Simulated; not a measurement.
**HfS3 (layers cut from the bulk crystal): the G0W0 gap against the k mesh**

Aim: the G0W0 gap of HfS3 (layers cut from the bulk crystal) on a series of meshes, at fixed bands and cutoff.

Calculated with an electronic-structure code; G0W0 on PBEsol, plane waves, PAW; PAW set soft_1.

## Step 1: Set-up

The cell holds 8 atoms: 6 S and 2 Hf. Its edges and angles: a = 4.992 Å, b = 3.539 Å, c = 34.800 Å, α = 90.0°, β = 90.0°, γ = 90.0°. It derives from HfS3. Vacuum lies along c.

The structure was relaxed with PBEsol-D3(BJ). The runs that relaxed it are not among those shown. Spin-orbit coupling is left out unless a step names it. The Coulomb interaction is cut off across the vacuum.

## Step 2: The 2×2×1 mesh

Now the one-shot GW correction: screening in the RPA, then the self-energy of the levels asked for. This step takes PAW set soft_1 files.

The input, input.yaml:

```yaml
crystal:
  lattice:
    - [4.9917651798, 0.0, 0.0]
    - [0.0, 3.5386691292, 0.0]
    - [0.0, 0.0, 34.8]
  atoms:
    - { symbol: S, position: [0.4648247669, 0.75, 0.4163416915] }
    - { symbol: S, position: [0.8839803999, 0.75, 0.4163493427] }
    - { symbol: Hf, position: [0.6743789987, 0.25, 0.4605706274] }
    - { symbol: S, position: [0.1743810998, 0.25, 0.4861492344] }
    - { symbol: S, position: [0.6743778502, 0.75, 0.5138507656] }
    - { symbol: Hf, position: [0.1743799513, 0.75, 0.5394293726] }
    - { symbol: S, position: [0.9647785501, 0.25, 0.5836506573] }
    - { symbol: S, position: [0.3839341831, 0.25, 0.5836583085] }
  periodic: [true, true, false]
kpoints:
  mp_grid: { grid: [2, 2, 1] }
hamiltonian:
  xc: pbesol
  pseudopotentials: { kind: paw, paw: { folder: soft_1 }, xc_functional: pbe }
scf:
  occupations: { method: fixed }
gw:
  n_empty_bands: 195
  ecut_chi: 27.0
  qp_bands: [v2, c2]
  qp_kpoints: band_edges
  screening: { model: contour_deformation }
```

Run with:

```sh
> dft run input.yaml --threads 4 --pin off --max-ram 17510MiB --backend cpu --events-out ev --progress --plain --runs-dir out
```

Numbers of over 12 decimals in the logs are rounded to 6 here.

The log of the run:

```text
Engine: dft, x86_64-unknown-linux-gnu
Pseudopotentials: kind: paw
Pseudopotential: S, paw, valence charge 6, recommended cutoff 420 eV (normal), soft_1/S.paw
Pseudopotential: Hf, paw, valence charge 26, recommended cutoff 420 eV (normal), soft_1/Hf.paw
Functional definition: PBEsol
  exchange = pbesol_x
  correlation = pbesol_c
Crystal: 8 atoms, lattice volume = 614.714 Å³
Basis set: ecut = 420 eV, 12035 PW (Γ)
Bands: 53, of which v1, the nominal top of the filled ones, is band 44 counted from 1 (43 counted from 0)
Symmetry: 4 space group operations
Space group: P21/m (ITA 11), of the structure as read, at distance tolerance 8.5e-5 Å
k-points: 4
Non-local potential: S, projectors of the file, l = 0: 2, l = 1: 2, l = 2: 1
Non-local potential: Hf, projectors of the file, l = 0: 3, l = 1: 2, l = 2: 2, l = 3: 3
PAW form: soft (Blöchl's): semilocal exchange-correlation on the pseudo side does not see the compensation charge
PAW frozen core: S, regenerated for the run's functional, and the local potential with it (the file was generated under x = pbe(κ = 0.804, μ = 0.219515), c = pbe(β = 0.066725))
PAW frozen core: Hf, regenerated for the run's functional, and the local potential with it (the file was generated under x = pbe(κ = 0.804, μ = 0.219515), c = pbe(β = 0.066725))
PAW one-centre angular grid: S, 110 points (default); XC on 64 Gauss nodes
PAW one-centre angular grid: Hf, 590 points (default); XC on 64 Gauss nodes
Initial density: superposition of atomic densities (neutral atoms: chi_scale 0, normalization atom)
Initial wavefunctions: pseudopotential atomic-orbital guess
Functional: x = pbesol(κ = 0.804, μ = 0.123457), c = pbesol(β = 0.046)
SCF iter   1: F=—  HF=-36517.104473 eV  |F-HF|=—  |Δ(HF+E_count)|=         —  Δρ=2.45e-2  dr2=4.95e0  ethr=3.10e-3  ⟨swp⟩=7.2  Hψ=1087  notcnv=0  defer=28
preconditioner: auto → Resta (q_TF=auto, 1.973 Å⁻¹)  ε∞=2.2  [insulator: Δε(μ)=1.340 eV  Ē_g=11.372 eV  n_scr=72 (ndim 8)  ℏωp=12.7 eV  f_vac=0.726  ε∞_Penn≈2.2  vacuum switching on, ρ_ref=9.4e-3 e/Å³]
SCF iter   2: F=—  HF=-36515.696701 eV  |F-HF|=—  |Δ(HF+E_count)|=    1.41e0  Δρ=1.06e-2  dr2=5.18e-1  ethr=3.10e-3  ⟨swp⟩=3.8  Hψ=482  notcnv=0  defer=27
SCF iter   3: F=—  HF=-36515.602841 eV  |F-HF|=—  |Δ(HF+E_count)|=   9.39e-2  Δρ=4.01e-3  dr2=1.11e-1  ethr=5.89e-4  ⟨swp⟩=4.0  Hψ=510  notcnv=0  defer=28
SCF iter   4: F=—  HF=-36515.588268 eV  |F-HF|=—  |Δ(HF+E_count)|=   1.46e-2  Δρ=1.58e-3  dr2=1.70e-2  ethr=1.26e-4  ⟨swp⟩=3.5  Hψ=461  notcnv=0  defer=28
SCF iter   5: F=—  HF=-36515.588862 eV  |F-HF|=—  |Δ(HF+E_count)|=   5.94e-4  Δρ=5.75e-4  dr2=7.08e-3  ethr=1.93e-5  ⟨swp⟩=4.2  Hψ=395  notcnv=0  defer=28
SCF iter   6: F=—  HF=-36515.588052 eV  |F-HF|=—  |Δ(HF+E_count)|=   8.10e-4  Δρ=1.73e-4  dr2=2.14e-4  ethr=8.05e-6  ⟨swp⟩=3.8  Hψ=364  notcnv=0  defer=28
SCF iter   7: F=—  HF=-36515.588002 eV  |F-HF|=—  |Δ(HF+E_count)|=   5.05e-5  Δρ=7.58e-5  dr2=2.60e-5  ethr=2.43e-7  ⟨swp⟩=4.0  Hψ=534  notcnv=0  defer=28
SCF iter   8: F=—  HF=-36515.588023 eV  |F-HF|=—  |Δ(HF+E_count)|=   2.10e-5  Δρ=2.69e-5  dr2=3.81e-6  ethr=2.96e-8  ⟨swp⟩=2.5  Hψ=373  notcnv=0  defer=28
SCF iter   9: F=—  HF=-36515.588027 eV  |F-HF|=—  |Δ(HF+E_count)|=   4.42e-6  Δρ=6.09e-6  dr2=2.10e-7  ethr=4.33e-9  ⟨swp⟩=3.2  Hψ=470  notcnv=0  defer=28
SCF iter  10: F=-36515.588027 eV  HF=-36515.588027 eV  |F-HF|=1.65e-8  |Δ(HF+E_count)|=   8.45e-8  Δρ=1.34e-6  dr2=1.88e-8  ethr=1.14e-10  ⟨swp⟩=22.2  Hψ=1343  notcnv=0
SCF 1 converged in 10 iterations: F = -36515.588027 eV  dr2 = 1.88e-8
[...]
NSCF: frozen V_eff on 4 k-points
G₀W₀ screening: q 1/4
[... further progress lines ...]
SCF converged after 10 iterations
Free energy (F): -36515.588027 eV
Harris-Foulkes:  -36515.588027 eV  (|F-HF|=1.65e-8)
Internal energy: -36515.588027 eV  (E = F + TS)
E sigma→0 (E₀):  -36515.588027 eV
Fermi energy:    -5.860904 eV
--- Per-component energies (eV) ---
  E_band       = -1685.410503
  E_kinetic    = 1455.221293
  E_local      = -274237.110138  (includes V_loc(G=0)·N_el)
  E_nonlocal   = 343.929129
  E_hartree    = 135970.384400
  E_xc         = -1058.937961
  E_vxc        = -1007.055860  (∫ρ·V_xc dr)
  E_paw        = -18706.589213  (= ΣΔE_a)
  E_vpaw       = -181.132077  (= ΣTr[D̂ρ^β])
  E_aug_tail   = 0.000184  (compensation charges beyond the density's cutoff)
  E_ewald      = 119714.640470
  E_core_change = 2.873809  (= ΣΔE_core)
  E_smearing   = -0.000000  (= −TS)
  E_closure    = 0.000000  (closes the sum)
  Σ components = -36515.588027   (vs F -36515.588027, Δ=0.00e0)
--- Band table (eV) ---
  k-point 0: bands = [... 40 lower, -6.2430, -6.1014, -5.9207, -5.8609, -4.9625, -4.1546, -1.9813 (-1.9813°), -1.9064 (-1.9064°), ... 5 higher]
  k-point 1: bands = [... 40 lower, -7.7523, -7.7523, -6.6970, -6.6970, -2.2431, -2.2431, -1.5973, -1.5973, ... 5 higher]
  k-point 2: bands = [... 40 lower, -6.6145, -6.6144, -6.0417, -6.0415, -4.6159, -4.6156, -4.1486, -4.1485, ... 5 higher]
  k-point 3: bands = [... 40 lower, -7.5491, -7.5491, -6.9764, -6.9764, -4.4097, -4.4097, -2.2913, -2.2913, ... 5 higher]
  ° read free of the cell's end (the report's vacuum.weakly_bound_levels)
--- G₀W₀: contour deformation, 7 samples at zero and on the imaginary axis and 1 off it, 4 q-points, 195 empty bands' worth ---
  eigenvalues of the whole cell's RPA ε∞ on this k-mesh (on a slab, of 1 + 4πα/V) = 1.2068, 3.8445, 5.6644; static W/v taken at q = 0 is 0.375741
  bands read: the sum over 239 bands ends inside a degenerate multiplet in 3 slots, whose members it reads at an even weight; the widest, k=1: bands 239 to 240 (counted from 1) at 1/2 each
  gw.qp_kpoints: band_edges: 4 of 4 stored k-points solved, in 1 pass; an edge of the gap read off the rows below is read off those points alone
    ik  band        ε_KS         Σx   Σc(E_QP)       V_xc       Z   E_QP_lin       E_QP  E_QP is
     0    43     -5.9207   -18.7866     2.5873   -16.4261  0.7433    -5.6954    -5.6939  root
     0    44     -5.8609   -19.2405     3.0134   -16.4642  0.7428    -5.6255    -5.6238  root
     0    45     -4.9625    -9.1751    -4.0497   -14.1104  0.7533    -4.0210    -4.0769  root
     0    46     -4.1546    -9.7640    -4.3504   -15.0925  0.7391    -3.1204    -3.1765  root
     1    43     -6.6970   -18.1724     2.7324   -15.5911  0.7282    -6.5468    -6.5459  root
     1    44     -6.6970   -18.1724     2.7324   -15.5911  0.7282    -6.5468    -6.5459  root
     1    45     -2.2431   -10.0125    -4.2253   -15.2316  0.7564    -1.1962    -1.2493  root
     1    46     -2.2431   -10.0125    -4.2253   -15.2316  0.7564    -1.1962    -1.2493  root
     2    43     -6.0417   -18.8344     2.8400   -16.1945  0.7340    -5.8429    -5.8415  root
     2    44     -6.0415   -18.8343     2.8400   -16.1945  0.7340    -5.8427    -5.8413  root
     2    45     -4.6159   -10.1205    -3.6173   -14.6866  0.7360    -3.6200    -3.6671  root
     2    46     -4.6156   -10.1207    -3.6172   -14.6868  0.7360    -3.6196    -3.6667  root
     3    43     -6.9764   -18.0015     2.7852   -15.3410  0.7262    -6.8517    -6.8517  root
     3    44     -6.9764   -18.0015     2.7852   -15.3410  0.7262    -6.8517    -6.8517  root
     3    45     -4.4097    -9.9218    -3.7761   -14.7464  0.7309    -3.2974    -3.3612  root
     3    46     -4.4097    -9.9218    -3.7761   -14.7464  0.7309    -3.2974    -3.3612  root
```

Elapsed: 14 s, on 4 threads of Intel Xeon 6975P-C (Granite Rapids), shared host; peak memory 2 GiB; 51 s of CPU time.

Numbers from this step:

```yaml
bands_summed: 239
plane_waves_in_the_screening_matrix: 207
q_points_in_the_mesh: 4
g0w0_gap_on_the_mesh: 1.547 eV
k_of_the_valence_top: 0, 0, 0
k_of_the_conduction_bottom: 0, 0, 0
starting_gap_on_the_mesh: 0.8984 eV
z_at_the_valence_top: 0.7428
z_at_the_conduction_bottom: 0.7533
least_direct_g0w0_gap_on_the_computed_points: 1.547 eV
```

The gap on the mesh goes from 0.90 eV to 1.55 eV, a correction of +0.65 eV. Between the two edge states, bare exchange in place of the xc potential would open the gap by 7.71 eV, and correlation takes back 7.06 eV.

## Step 3: The 2×4×1 mesh

Only the mesh changes. It samples the long-range screening, which converges on its own terms.

input.yaml: that of step 2 with these lines changed.

```diff
@@ -16,3 +16,3 @@
 kpoints:
-  mp_grid: { grid: [2, 2, 1] }
+  mp_grid: { grid: [2, 4, 1] }
 hamiltonian:
```

The log of the run:

```text
[...]
Crystal: 8 atoms, lattice volume = 614.714 Å³
Basis set: ecut = 420 eV, 12035 PW (Γ)
Bands: 53, of which v1, the nominal top of the filled ones, is band 44 counted from 1 (43 counted from 0)
Symmetry: 4 space group operations
[...]
k-points: 6 of 8
[...]
SCF iter   1: F=—  HF=-36517.883430 eV  |F-HF|=—  |Δ(HF+E_count)|=         —  Δρ=2.34e-2  dr2=4.48e0  ethr=3.10e-3  ⟨swp⟩=7.2  Hψ=1616  notcnv=0  defer=42
[...]
SCF iter  10: F=-36516.509522 eV  HF=-36516.509522 eV  |F-HF|=8.19e-9  |Δ(HF+E_count)|=   5.45e-8  Δρ=1.26e-6  dr2=1.50e-8  ethr=1.14e-10  ⟨swp⟩=21.8  Hψ=1922  notcnv=0
SCF 1 converged in 10 iterations: F = -36516.509522 eV  dr2 = 1.50e-8
[...]
NSCF: frozen V_eff on 6 k-points
G₀W₀ screening: q 1/6
[... further progress lines ...]
SCF converged after 10 iterations
Free energy (F): -36516.509522 eV
[...]
Internal energy: -36516.509522 eV  (E = F + TS)
[...]
0    43     -5.9292   -18.7337     2.4109   -16.4233  0.7572    -5.8289    -5.8286  root
     0    44     -5.8905   -18.9137     2.5728   -16.4527  0.7606    -5.7791    -5.7788  root
     0    45     -4.9286    -9.4434    -3.6557   -14.1559  0.7705    -3.8349    -3.8718  root
     0    46     -4.1110   -10.0340    -3.9619   -15.1273  0.7606    -2.9225    -2.9796  root
     3    43     -6.0426   -18.5774     2.4440   -16.1856  0.7543    -5.9905    -5.9904  root
     3    44     -6.0425   -18.5774     2.4439   -16.1856  0.7543    -5.9904    -5.9903  root
     3    45     -4.6082   -10.0503    -3.5178   -14.6979  0.7501    -3.4227    -3.4784  root
     3    46     -4.6079   -10.0505    -3.5178   -14.6981  0.7501    -3.4224    -3.4782  root
     4    43     -6.7990   -17.9206     2.5255   -15.3755  0.7425    -6.8186    -6.8187  root
     4    44     -6.7989   -17.9205     2.5253   -15.3755  0.7425    -6.8184    -6.8184  root
     4    45     -4.5039    -9.9231    -3.6454   -14.7339  0.7467    -3.2730    -3.3384  root
     4    46     -4.5039    -9.9231    -3.6454   -14.7339  0.7467    -3.2730    -3.3384  root
[key lines of the parts left out:]
Fermi energy:    -5.890540 eV
```

Run time: 28 s. Hardware: 4 threads; peak memory 2.1 GiB.

Numbers from this step:

* bands summed: 239
* plane waves in the screening matrix: 207
* q-points in the mesh: 8
* G0W0 gap on the mesh: 1.907 eV
* k of the valence top: 0, 0, 0
* k of the conduction bottom: 0, 0, 0
* starting gap on the mesh: 0.9619 eV
* Z at the valence top: 0.7606
* Z at the conduction bottom: 0.7705
* least direct G0W0 gap on the computed points: 1.907 eV

Against the run with 2×2×1 mesh, 195 empty bands, screening to 27 eV, PAW set soft_1 files, the gap moves by +0.36 eV, while the start moved by +0.06 eV.

## Step 4: The 4×4×1 mesh

input.yaml: that of step 3 with these lines changed.

```diff
@@ -16,3 +16,3 @@
 kpoints:
-  mp_grid: { grid: [2, 4, 1] }
+  mp_grid: { grid: [4, 4, 1] }
 hamiltonian:
```

The log of the run:

```text
[...]
Crystal: 8 atoms, lattice volume = 614.714 Å³
Basis set: ecut = 420 eV, 12035 PW (Γ)
Bands: 53, of which v1, the nominal top of the filled ones, is band 44 counted from 1 (43 counted from 0)
Symmetry: 4 space group operations
[...]
k-points: 9 of 16
[...]
3    46     -4.0968   -10.2030    -3.8559   -15.2426  0.7618    -2.8455    -2.9132  root
[...]
7    43     -6.8300   -17.9429     2.4724   -15.3849  0.7438    -6.9158    -6.9156  root
     7    44     -6.8298   -17.9428     2.4723   -15.3849  0.7438    -6.9156    -6.9154  root
     7    45     -4.5374   -10.3645    -3.2212   -14.7673  0.7579    -3.2913    -3.3557  root
     7    46     -4.5374   -10.3645    -3.2212   -14.7673  0.7579    -3.2913    -3.3557  root
[key lines of the parts left out:]
SCF converged after 10 iterations
Free energy (F): -36516.851588 eV
Fermi energy:    -5.816041 eV
```

The job ended after 55 s (4 threads; peak memory 2.1 GiB; 3.3 min of CPU time).

Numbers from this step:

```
bands summed                                 : 239
plane waves in the screening matrix          : 207
G0W0 gap on the mesh                         : 1.953 eV
k of the valence top                         : 0.25, 0, 0
k of the conduction bottom                   : 0, 0, 0
starting gap on the mesh                     : 0.8720 eV
least direct G0W0 gap on the computed points : 2.009 eV
```

Against the run with 2×4×1 mesh, 195 empty bands, screening to 27 eV, PAW set soft_1 files, the gap moves by +0.05 eV, while the start moved by −0.09 eV. A band edge is found at another k point on this mesh.

## Step 5: The 4×8×1 mesh

input.yaml: that of step 4 with these lines changed.

```diff
@@ -16,3 +16,3 @@
 kpoints:
-  mp_grid: { grid: [4, 4, 1] }
+  mp_grid: { grid: [4, 8, 1] }
 hamiltonian:
```

The log of the run:

```text
[...]
Crystal: 8 atoms, lattice volume = 614.714 Å³
Basis set: ecut = 420 eV, 12035 PW (Γ)
Bands: 53, of which v1, the nominal top of the filled ones, is band 44 counted from 1 (43 counted from 0)
Symmetry: 4 space group operations
[...]
k-points: 15 of 32
[...]
1    46     -3.5888   -10.5609    -3.6937   -15.4758  0.7668    -2.3077    -2.3676  root
[...]
14    43     -7.0251   -18.1098     2.6166   -15.3474  0.7489    -7.1717    -7.1709  root
    14    44     -7.0251   -18.1098     2.6166   -15.3474  0.7489    -7.1717    -7.1709  root
    14    45     -4.4477   -10.2942    -3.2398   -14.7856  0.7637    -3.1379    -3.1961  root
    14    46     -4.4477   -10.2942    -3.2398   -14.7856  0.7637    -3.1379    -3.1961  root
[key lines of the parts left out:]
SCF converged after 10 iterations
Free energy (F): -36516.900417 eV
Fermi energy:    -5.829004 eV
```

The job ended after 2.1 min (4 threads; peak memory 2.4 GiB).

Numbers from this step:

| Item | Value |
| --- | --- |
| bands summed | 239 |
| plane waves in the screening matrix | 207 |
| G0W0 gap on the mesh | 2.038 eV |
| k of the valence top | 0.25, 0, 0 |
| k of the conduction bottom | 0, 0, 0 |
| starting gap on the mesh | 0.8820 eV |
| least direct G0W0 gap on the computed points | 2.093 eV |

Against the run with 4×4×1 mesh, 195 empty bands, screening to 27 eV, PAW set soft_1 files, the gap moves by +0.09 eV.

## Step 6: The meshes together

Times are wall times on 4 threads of Intel Xeon 6975P-C (Granite Rapids), shared host, good to a factor of about two.

```tsv
mesh	points	irreducible	start (eV)	G0W0 (eV)	shift (eV)	mean of 1 + 4πα/V (set by the cell height)	time
2×2×1	4	4	0.898	1.547	+0.648	3.57	14 s
2×4×1	8	6	0.962	1.907	+0.945	2.97	28 s
4×4×1	16	9	0.872	1.953	+1.081	2.74	55 s
4×8×1	32	15	0.882	2.038	+1.156	2.53	2.1 min
```

## Step 7: Summary of results

```
2×2×1    : 1.547 eV (shift +0.648)
2×4×1    : 1.907 eV (shift +0.945)
4×4×1    : 1.953 eV (shift +1.081)
4×8×1    : 2.038 eV (shift +1.156)
settings : PBEsol start, 195 empty bands, 27 eV
```

What this shows: The shift is +0.65 eV on 2×2×1 and +1.16 eV on 4×8×1; the last step moves it by +0.075 eV. The mean of 1 + 4πα/V (set by the cell height) ranges from 2.53 to 3.57 and ends at 2.53; the coarsest mesh overstates it. The starting gap changes too, by 0.09 eV, since the meshes hold different points and converge the density differently. From 4 to 32 points the time grows 9.5-fold. Bands and cutoff are modest here, so the values stand off the basis limit. Mesh or cutoff lie under what a gap needs, so these runs test behaviour and cost; their gaps are not to be quoted. The mesh in the plane is coarse for a sheet; gap and any exciton binding can still move on denser ones. The many-body steps are scalar-relativistic: spin-orbit coupling is not in them.

[Paths, hosts, dates, memory and timing lines, banners, echoed tables and standing remarks are left out of the program output.]

[Logs are printed without paths, hosts, clocks, repeated set-up lines and the standing remarks that a program may print on its own settings, such as how far it seeks lower states.]

[Runs of the session that timed out or met a known fault of the program may be left out.]

[Cells called generated may have been cut or substituted from an entry of the Crystallography Open Database or the Materials Project.]

[Hosts, paths, dates, database ids (printed as entryN), source tags and the programs' standing remarks are cut or masked in the printed files.]
